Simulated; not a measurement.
**Band extrema and thermoelectric coefficients of SiO2**

How do electrons and holes move in SiO2? Find the band edges, their curvature and the transport coefficients against doping.

Calculated with an electronic-structure code; DFT PBEsol, scalar-relativistic, plane waves, PAW; PAW set soft_1.

Most raw output is cut from this account.

## Step 1: The structure

Symmetry: P3_221, No. 154, trigonal system. Conventional cell: a = 4.917 Å, b = 4.917 Å, c = 5.432 Å, α = 90.00°, β = 90.00°, γ = 120.00°. Nearest to Si lie 4 O at 1.61 to 1.62 Å. Nearest to O lie 2 Si at 1.61 to 1.62 Å. Farther neighbours and most contacts between anions are not listed.

## Step 2: A first look on a coarse mesh

A cheap first run: it tells metal from semiconductor and sets the mesh and the occupations of what follows.

Contents of input.yaml:

```yaml
crystal:
  lattice:
    - [4.9165578074, 0.0, 0.0]
    - [-2.4582789037, 4.2578639604, 0.0]
    - [0.0, 0.0, 5.4316252501]
  atoms:
    - { symbol: Si, position: [0.0, 0.46879823, 0.33333333] }
    - { symbol: Si, position: [0.53120177, 0.53120177, 0.0] }
    - { symbol: Si, position: [0.46879823, 0.0, 0.66666667] }
    - { symbol: O, position: [0.14453836, 0.73143979, 0.5478196] }
    - { symbol: O, position: [0.58690143, 0.85546164, 0.88115293] }
    - { symbol: O, position: [0.26856021, 0.41309857, 0.21448627] }
    - { symbol: O, position: [0.41309857, 0.26856021, 0.78551373] }
    - { symbol: O, position: [0.85546164, 0.58690143, 0.11884707] }
    - { symbol: O, position: [0.73143979, 0.14453836, 0.4521804] }
kpoints:
  mp_grid: { grid: [6, 6, 4] }
hamiltonian:
  xc: pbesol
  pseudopotentials: { kind: paw, paw: { folder: soft_1 }, xc_functional: pbe }
scf:
  occupations: { method: gaussian, width: 0.1 }
output:
  forces: true
  stress: true
  eigenvalues: true
basis:
  ecutwfc: 600.0
```

On the command line:

```console
$ dft run input.yaml --threads 4 --pin off --max-ram 16384MiB --backend cpu --events-out ev --progress --plain --runs-dir out
```

Run time: 3.7 s. Hardware: 4 threads of Arm Neoverse V1, shared host; peak memory 0.46 GiB; 14 s of CPU time.

A gap read on the k-mesh alone can miss the band edges.

This step gave:

| Property | Result |
| --- | --- |
| free energy | -5239.8904 eV |
| pressure | 2.749 GPa |
| energy per atom | -582.2100 eV |
| volume per atom | 12.63 Å³/atom |
| VBM k | 0.3333, 0.3333, 0 |
| CBM k | 0, 0, 0 |
| gap on the ground-state mesh | 5.832 eV |
| direct gap on the ground-state mesh | 6.141 eV |

Force by atom:

| atom | x (eV/Å) | y (eV/Å) | z (eV/Å) | size |
| --- | --- | --- | --- | --- |
| Si1 | -0.029 | 0.050 | 0.000 | 0.058 |
| Si2 | -0.029 | -0.050 | 0.000 | 0.058 |
| Si3 | 0.058 | 0.000 | 0.000 | 0.058 |
| O4 | -0.158 | 0.009 | 0.098 | 0.187 |
| O5 | 0.087 | 0.133 | 0.098 | 0.187 |
| O6 | 0.071 | -0.142 | 0.098 | 0.187 |
| O7 | -0.158 | -0.009 | -0.098 | 0.187 |
| O8 | 0.071 | 0.142 | -0.098 | 0.187 |
| O9 | 0.087 | -0.133 | -0.098 | 0.187 |

The cell starts compressed (2.7 GPa), and the mesh shows a gap of 5.83 eV.

## Step 3: Relaxing the structure

Band edges move by tens of meV for each per cent of volume, so cell and ions are relaxed before anything is read from the bands.

Edit input.yaml of step 2 so:

```diff
@@ -21,3 +21,3 @@
 scf:
-  occupations: { method: gaussian, width: 0.1 }
+  occupations: { method: gaussian, width: 0.02 }
 output:
@@ -28 +28,6 @@
   ecutwfc: 600.0
+relax:
+  adjacent_minimum: "off"
+  f_tol: 0.005
+  max_steps: 80
+  cell: { stress_tol: 0.05 }
```

Run time: 23 s. Hardware: 4 threads; peak memory 0.51 GiB.

Relaxation path:

| step | energy less that of the first step (eV) | largest force component (eV/Å) | pressure (GPa) | volume (Å³) |
| --- | --- | --- | --- | --- |
| 1 | 0.0000 | 0.1585 | 2.75 | 113.71 |
| 2 | -0.0102 | 0.0973 | 1.47 | 114.51 |
| 3 | -0.0148 | 0.0268 | -0.01 | 115.46 |
| 4 | -0.0149 | 0.0154 | -0.04 | 115.48 |
| 5 | -0.0149 | 0.0032 | 0.01 | 115.63 |
| 6* | -0.0152 | 0.0032 | 0.01 | 115.63 |

Relaxation steps marked * repeat the geometry before them on a plane-wave basis chosen anew for their cell, so energy and pressure can jump there.

Forces are held to the 6 operations that the run works with; a distortion that breaks them can't arise in this run.

```
conventional cell, symmetrised  before  after  change
                         a (Å)   4.917  4.952  +0.7 %
                         b (Å)   4.917  4.952  +0.7 %
                         c (Å)   5.432  5.446  +0.3 %
              volume (Å³/atom)   12.63  12.85  +1.7 %
```

The atoms that moved most (Å, as changes of fractional coordinates times the final cell):

```
atom      dx      dy      dz  length
  O6  -0.010  -0.002  -0.003   0.011
  O7   0.004  -0.010   0.003   0.011
  O9   0.007   0.008   0.003   0.011
  O4   0.004   0.010  -0.003   0.011
  O5   0.007  -0.008  -0.003   0.011
  O8  -0.010   0.002   0.003   0.011
 Si1  -0.005   0.009   0.000   0.010
 Si3   0.010   0.000   0.000   0.010
```

This step gave:

- free energy: -5239.9056 eV
- pressure: 0.01216 GPa
- energy per atom: -582.2117 eV
- volume per atom: 12.85 Å³/atom
- gap on the ground-state mesh: 5.720 eV
- direct gap on the ground-state mesh: 6.035 eV

The relaxation ends with a largest force component of 0.0032 eV/Å and a pressure of 0.01 GPa.

## Step 4: Tight relaxation

The runs that follow take small differences, which need a base closer to rest than an ordinary relaxation gives.

Contents of input.yaml:

```yaml
crystal:
  lattice:
    - [4.9515711036, 0.0, 0.0]
    - [-2.4757855518, 4.2881863644, 0.0]
    - [0.0, 0.0, 5.4455816894]
  atoms:
    - { symbol: Si, position: [0.0, 0.4708000027, 0.3333333333] }
    - { symbol: Si, position: [0.5291999973, 0.5291999973, 0.0] }
    - { symbol: Si, position: [0.4708000027, 0.0, 0.6666666667] }
    - { symbol: O, position: [0.1464097972, 0.7337537104, 0.5472743358] }
    - { symbol: O, position: [0.5873439132, 0.8535902028, 0.8806076692] }
    - { symbol: O, position: [0.2662462896, 0.4126560868, 0.2139410025] }
    - { symbol: O, position: [0.4126560868, 0.2662462896, 0.7860589975] }
    - { symbol: O, position: [0.8535902028, 0.5873439132, 0.1193923308] }
    - { symbol: O, position: [0.7337537104, 0.1464097972, 0.4527256642] }
kpoints:
  mp_grid: { grid: [6, 6, 4] }
hamiltonian:
  xc: pbesol
  pseudopotentials: { kind: paw, paw: { folder: soft_1 }, xc_functional: pbe }
scf:
  occupations: { method: fixed }
output:
  forces: true
  stress: true
  eigenvalues: true
basis:
  ecutwfc: 600.0
relax:
  adjacent_minimum: "off"
  f_tol: 0.001
  max_steps: 60
  cell: { stress_tol: 0.01 }
```

The job ended after 28 s (4 threads; peak memory 0.51 GiB).

Little changed from the start: no atom moved by 0.005 Å and no cell edge by 0.1 %.

Numbers from this step:

```yaml
free_energy: -5239.9057 eV
pressure: -8.61e-5 GPa
volume_per_atom: 12.83 Å³/atom
gap_on_the_ground_state_mesh: 5.721 eV
direct_gap_on_the_ground_state_mesh: 6.034 eV
```

## Step 5: Bands over the whole zone

A mesh of 12×12×8 points at fixed density shows where the extrema lie and feeds the interpolation.

Contents of input.yaml:

```yaml
crystal:
  lattice:
    - [4.9499586527, 0.0, 0.0]
    - [-2.4749793264, 4.286789941, 0.0]
    - [0.0, 0.0, 5.4422629974]
  atoms:
    - { symbol: Si, position: [0.0, 0.4704571703, 0.3333333333] }
    - { symbol: Si, position: [0.5295428297, 0.5295428297, 0.0] }
    - { symbol: Si, position: [0.4704571703, 0.0, 0.6666666667] }
    - { symbol: O, position: [0.1457972606, 0.7332317651, 0.5476823893] }
    - { symbol: O, position: [0.5874345046, 0.8542027394, 0.8810157226] }
    - { symbol: O, position: [0.2667682349, 0.4125654954, 0.214349056] }
    - { symbol: O, position: [0.4125654954, 0.2667682349, 0.785650944] }
    - { symbol: O, position: [0.8542027394, 0.5874345046, 0.1189842774] }
    - { symbol: O, position: [0.7332317651, 0.1457972606, 0.4523176107] }
kpoints:
  mp_grid: { grid: [6, 6, 4] }
  band_path:
    path:
      - [[0.0, 0.0, 0.0], [0.5, 0.0, 0.0], [0.33333333, 0.33333333, 0.0], [0.0, 0.0, 0.0], [0.0, 0.0, 0.5], [0.5, 0.0, 0.5], [0.33333333, 0.33333333, 0.5], [0.0, 0.0, 0.5]]
      - [[0.5, 0.0, 0.5], [0.5, 0.0, 0.0]]
      - [[0.33333333, 0.33333333, 0.5], [0.33333333, 0.33333333, 0.0]]
    npoints: 8
hamiltonian:
  xc: pbesol
  pseudopotentials: { kind: paw, paw: { folder: soft_1 }, xc_functional: pbe }
scf:
  occupations: { method: gaussian, width: 0.01 }
  n_extra_bands: 15
output:
  eigenvalues: true
  boltztrap: { nscf_kmesh: [12, 12, 8] }
basis:
  ecutwfc: 600.0
checkpoint:
  read: start.run
  write: ck
  compress: false
  write_wavefunctions: false
  write_every: 100000
```

Wall time 36 s (4 threads); peak memory 0.77 GiB.

Numbers from this step:

```
free energy                  : -5239.9058 eV
energy per atom              : -582.2118 eV
gap on the ground-state mesh : 5.722 eV
```

The electronic bands at the labelled points (eV, zero at the Fermi level of the run; v1 is the highest filled band, c1 the lowest empty one):

```
    point     v4     v3     v2     v1    c1    c2    c3    c4
        Γ  -3.86  -3.54  -3.17  -3.17  2.86  6.20  6.20  6.64
  halfway  -3.86  -3.68  -3.10  -3.01  3.74  6.17  6.24  6.76
        M  -3.87  -3.62  -3.13  -2.90  5.09  5.86  6.56  6.58
  halfway  -3.93  -3.48  -3.17  -2.88  5.28  5.91  6.45  6.79
        K  -4.06  -3.29  -3.29  -2.86  5.75  5.75  6.29  7.22
  halfway  -3.76  -3.72  -3.10  -2.97  3.99  6.17  6.32  6.80
        Γ  -3.86  -3.54  -3.17  -3.17  2.86  6.20  6.20  6.64
  halfway  -3.94  -3.39  -3.08  -2.96  3.46  6.05  6.09  6.15
        A  -4.07  -3.08  -3.08  -2.95  4.81  4.81  5.95  6.64
  halfway  -3.94  -3.31  -3.28  -3.01  5.17  5.33  6.25  6.62
        L  -3.73  -3.70  -3.45  -3.05  5.69  6.21  6.54  6.72
  halfway  -3.72  -3.69  -3.47  -3.18  5.71  6.39  6.63  6.75
        H  -3.79  -3.62  -3.43  -3.43  5.76  6.66  6.66  6.96
  halfway  -3.91  -3.40  -3.25  -3.08  5.28  5.49  6.30  6.78
        A  -4.07  -3.08  -3.08  -2.95  4.81  4.81  5.95  6.64
jump to L  -3.73  -3.70  -3.45  -3.05  5.69  6.21  6.54  6.72
  halfway  -3.80  -3.57  -3.30  -2.98  5.36  5.95  6.43  6.90
        M  -3.87  -3.62  -3.13  -2.90  5.09  5.86  6.56  6.58
jump to H  -3.79  -3.62  -3.43  -3.43  5.76  6.66  6.66  6.96
  halfway  -3.85  -3.40  -3.37  -3.06  5.72  6.09  6.47  7.09
        K  -4.06  -3.29  -3.29  -2.86  5.75  5.75  6.29  7.22
```

On this path the gap is indirect, 5.72 eV, with the valence top at K and the conduction bottom at Γ. The least direct gap is 6.01 eV.

## Step 6: Search between mesh points

An extremum need not lie on a mesh point. Small steps around each candidate give slope and curvature, and a Newton step moves towards the true extremum.

input.yaml, the sections that differ from step 5:

```yaml
kpoints:
  mp_grid: { grid: [6, 6, 4] }
output:
  eigenvalues: true
  eigenstates:
    kpoints:
      - [0.0, 0.25, 0.25]
      - [0.048112522, 0.225943739, 0.25]
      - [0.0, 0.291666667, 0.25]
      - [0.0, 0.25, 0.302897614]
      - [0.034020691, 0.262452437, 0.25]
      - [0.034020691, 0.203526872, 0.25]
      - [0.034020691, 0.232989655, 0.287404261]
      - [0.034020691, 0.232989655, 0.212595739]
      - [0.0, 0.279462783, 0.287404261]
      - [0.0, 0.279462783, 0.212595739]
      - [-0.048112522, 0.274056261, 0.25]
      - [0.0, 0.208333333, 0.25]
      - [0.0, 0.25, 0.197102386]
      - [-0.034020691, 0.237547563, 0.25]
      - [-0.034020691, 0.296473128, 0.25]
      - [-0.034020691, 0.267010345, 0.212595739]
      - [-0.034020691, 0.267010345, 0.287404261]
      - [0.0, 0.220537217, 0.212595739]
      - [0.0, 0.220537217, 0.287404261]
# crystal, hamiltonian, scf, basis, checkpoint: as in step 5
```

Wall time 7.5 s (4 threads); peak memory 0.49 GiB.

## Step 7: Search between mesh points

input.yaml, the sections that differ from step 6:

```yaml
output:
  eigenvalues: true
  eigenstates:
    kpoints:
      - [0.0, 0.258398132, 0.229263785]
      - [0.016037507, 0.250379378, 0.229263785]
      - [0.0, 0.272287021, 0.229263785]
      - [0.0, 0.258398132, 0.246896323]
      - [0.01134023, 0.262548945, 0.229263785]
      - [0.01134023, 0.24290709, 0.229263785]
      - [0.01134023, 0.252728017, 0.241731872]
      - [0.01134023, 0.252728017, 0.216795698]
      - [0.0, 0.26821906, 0.241731872]
      - [0.0, 0.26821906, 0.216795698]
      - [-0.016037507, 0.266416886, 0.229263785]
      - [0.0, 0.244509243, 0.229263785]
      - [0.0, 0.258398132, 0.211631247]
      - [-0.01134023, 0.25424732, 0.229263785]
      - [-0.01134023, 0.273889175, 0.229263785]
      - [-0.01134023, 0.264068247, 0.216795698]
      - [-0.01134023, 0.264068247, 0.241731872]
      - [0.0, 0.248577205, 0.216795698]
      - [0.0, 0.248577205, 0.241731872]
# crystal, kpoints, hamiltonian, scf, basis, checkpoint: as in step 6
```

Elapsed: 7.5 s, on 4 threads; peak memory 0.48 GiB; 29 s of CPU time.

## Step 8: Curvature at the band edges

The curvature is taken from levels at small steps around each extremum, in 13 directions and at two step lengths.

input.yaml, the sections that differ from step 7:

```yaml
output:
  eigenvalues: true
  eigenstates:
    kpoints:
      - [0.0, 0.0, 0.0]
      - [0.006302483, -0.003151242, 0.0]
      - [0.0, 0.00545811, 0.0]
      - [0.0, 0.0, 0.006929304]
      - [0.004456529, 0.001631203, 0.0]
      - [0.004456529, -0.006087731, 0.0]
      - [0.004456529, -0.002228264, 0.004899758]
      - [0.004456529, -0.002228264, -0.004899758]
      [... 151 more points cut here ...]
# crystal, kpoints, hamiltonian, scf, basis, checkpoint: as in step 7
```

The job ended after 35 s (4 threads; peak memory 0.83 GiB; 2.3 min of CPU time).

This step gave:

* gap: 5.722 eV
* least direct gap at the extrema: 6.034 eV

Principal masses from central differences at 0.008 and 0.03 1/Å; none where several bands meet, where no mass tensor could be fitted or where the gap at the point is too small for a parabola. Band extrema:

```csv
band,point,k1,k2,k3,valleys in the zone,degeneracy,E - E_VBM (eV),direct gap there (eV),m1 (m_e),m2 (m_e),m3 (m_e),DOS mass of one valley (m_e),conductivity mass (m_e),non-parabolicity (1/eV)
conduction,Γ,0,0,0,1,1,5.722,6.034,0.488,0.501,0.501,0.496,0.496,-
valence,K,0.3333,0.3333,0,2,1,0,8.616,1.49,8.33,8.33,4.69,3.29,-
valence,"(0,0.26,0.23)",0,0.2576,0.23,6,1,-0.0304,7.038,1.66,3.39,9.81,3.81,3,-
```

Cartesian directions of the cell. Directional masses, by row:

```
      band          point  branch from the edge  offset from the edge (eV)  m along 100 (m_e)  m along 010 (m_e)  m along 001 (m_e)  m along 110 (m_e)  m along 101 (m_e)  m along 011 (m_e)  m along 111 (m_e)
conduction              Γ                     1                          0              0.501              0.501              0.488              0.501              0.494              0.494              0.496
   valence              K                     1                          0               8.31               8.31               1.49               8.31               2.53               2.53               3.29
   valence  (0,0.26,0.23)                     1                          0               3.39               5.04               1.97               4.06               2.49               1.82               2.15
```

The refined gap is 5.722 eV, within a few meV of the value on the ground-state mesh.

(Continued in part 2 of 2.)

[Launcher and loader lines and one remark on files are left out of these logs.]

[Logs are printed without paths, hosts, clocks, repeated set-up lines and the standing remarks that a program may print on its own settings, such as how far it seeks lower states.]

[Hosts, paths, dates, database ids (printed as entryN), source tags and the programs' standing remarks are cut or masked in the printed files.]
